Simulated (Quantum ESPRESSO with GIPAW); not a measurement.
# 17O: structure against shift in 12 solids

All values are calculated: GIPAW with PBEsol, plane-wave PAW files from pslibrary 1.0.0 recipes, without spin-orbit coupling and without the macroscopic shape term, which differs by a few ppm between crystals (Quantum ESPRESSO with GIPAW, a patched development version). 

Some cells are computed entries of the Materials Project and may be hypothetical forms.

One O site from each crystal (a cation's neighbours lie within 1.2 to 1.3 times its shortest bond, with room for larger anions, an anion's are the cations that count it, and covalent partners count by their radii):

```tsv
crystal	space group	surroundings	neighbours	mean bond (Å)	σ_iso (ppm)	span (ppm)
SiO2	Cmce	bridging Si-O-Si, 180°	2	1.606	221.3	103.3
SiO2	R-3	bridging Si-O-Si, 148°	2	1.618	212.8	81.1
SiO2	I4_122	bridging Si-O-Si, 173°	2	1.623	193.1	80.7
Li2H2SO5	P2_1	non-bridging on S; 3 neighbours	3	1.810	89.3	137.3
C2H6O2S	Cmcm	non-bridging on S	1	1.468	69.7	150.2
CSO	Cm	bound to C	1	1.171	53.8	504.6
H2SeO3	P1	hydroxyl	2	1.409	44.9	194.6
K3NaSe2O8	P-3m1	bound to SeNaK4	6	2.681	-18.4	228.3
K2S2O7	C2/c	bridging S-O-S, 124°	2	1.659	-36.9	137.2
SeO2	Pbam	bound to Se	1	1.644	-77.4	163.7
```

Ranges by kind of site: bridging Si-O-Si: 193.1 to 221.3 ppm (3 sites).

**Question.** Estimate the values for two more sites:

```tsv
crystal	space group	surroundings	neighbours	mean bond (Å)
SiO2	P2_1	bridging Si-O-Si, 180°	2	1.612
SiO2	P-4n2	bridging Si-O-Si, 127°	2	1.622
```

Calculated:

```tsv
crystal	space group	surroundings	neighbours	mean bond (Å)	σ_iso (ppm)	span (ppm)
SiO2	P2_1	bridging Si-O-Si, 180°	2	1.612	218.6	98.2
SiO2	P-4n2	bridging Si-O-Si, 127°	2	1.622	191.5	61.0
```

SiO2 (P2_1) lies inside the range of the 3 listed sites of the same kind. SiO2 (P-4n2) lies 1.6 ppm outside the range of the 3 listed sites of the same kind.

Measured cost of this study's runs, whether or not they are used above (PBEsol), on shared hosts:

| program | run | formula | atoms | k-mesh | cutoff | hardware | runs | wall time |
| --- | --- | --- | --- | --- | --- | --- | --- | --- |
| Quantum ESPRESSO's pw.x | SCF | various | 12 to 24 | 2×2×2 to 5×5×5 | 55 Ry to 75 Ry | 4 MPI ranks of Arm Neoverse V1 | 5 | 2.1 to 7.9 min each |
| Quantum ESPRESSO's gipaw.x | NMR shieldings | various | 12 to 24 | 2×2×2 to 5×5×5 | 55 Ry to 75 Ry | 4 MPI ranks of Arm Neoverse V1 | 6 | 4.3 to 39 min each |
| Quantum ESPRESSO | SCF | SiO2 | 18 | 3×3×3 | 55 Ry | 4 MPI ranks of Arm Neoverse V1 | 1 | 4.7 min |
| Quantum ESPRESSO's pw.x | SCF | SiO2 | 24 | 2×2×2 | 55 Ry | 8 MPI ranks of Arm Neoverse V1 | 1 | 1.9 min |
| Quantum ESPRESSO's gipaw.x | NMR shieldings | SiO2 | 24 | 2×2×2 | 55 Ry | 8 MPI ranks of Arm Neoverse V1 | 1 | 16 min |
| Quantum ESPRESSO's pw.x | SCF | SiO2; SeO2 | 12 to 24 | 2×2×4 to 4×2×4 | 55 Ry to 65 Ry | 4 MPI ranks of Intel Xeon Platinum 8488C (Sapphire Rapids) | 2 | 88 s to 9.4 min each |
| Quantum ESPRESSO's gipaw.x | NMR shieldings | SiO2; SeO2 | 12 to 24 | 2×2×4 to 4×2×4 | 55 Ry to 65 Ry | 4 MPI ranks of Intel Xeon Platinum 8488C (Sapphire Rapids) | 2 | 6.7 to 26 min each |
| Quantum ESPRESSO | SCF | K2S2O7 | 22 | 3×3×2 | 55 Ry | 4 MPI ranks of Arm Neoverse V2 | 1 | 6.1 min |
| Quantum ESPRESSO's gipaw.x | NMR shieldings | K2S2O7; H6C2SO2 | 22 | 3×3×2 | 55 Ry | 4 MPI ranks of Arm Neoverse V2 | 2 | 5.5 to 41 min each |
| Quantum ESPRESSO | SCF | CSO | 3 | 4×4×4 | 55 Ry | 4 MPI ranks of AMD EPYC 9R45 (Zen 5) | 1 | 19 s |
| Quantum ESPRESSO's gipaw.x | NMR shieldings | CSO | 3 | 4×4×4 | 55 Ry | 4 MPI ranks of AMD EPYC 9R45 (Zen 5) | 1 | 38 s |
| Quantum ESPRESSO's pw.x | SCF | H6C2SO2 | 22 | 3×3×2 | 55 Ry | 4 MPI ranks of Arm Neoverse V2 | 1 | 82 s |

Each time is that of one step. Some steps read the files of earlier runs, which need not all be listed here.

[Logs are printed without paths, hosts, clocks, repeated set-up lines and the standing remarks that a program may print on its own settings, such as how far it seeks lower states.]

[Hosts, paths, dates, database ids (printed as entryN), source tags and the programs' standing remarks are cut or masked in the printed files.]

[This study's Quantum ESPRESSO runs used a patched development version (8.0dev).]
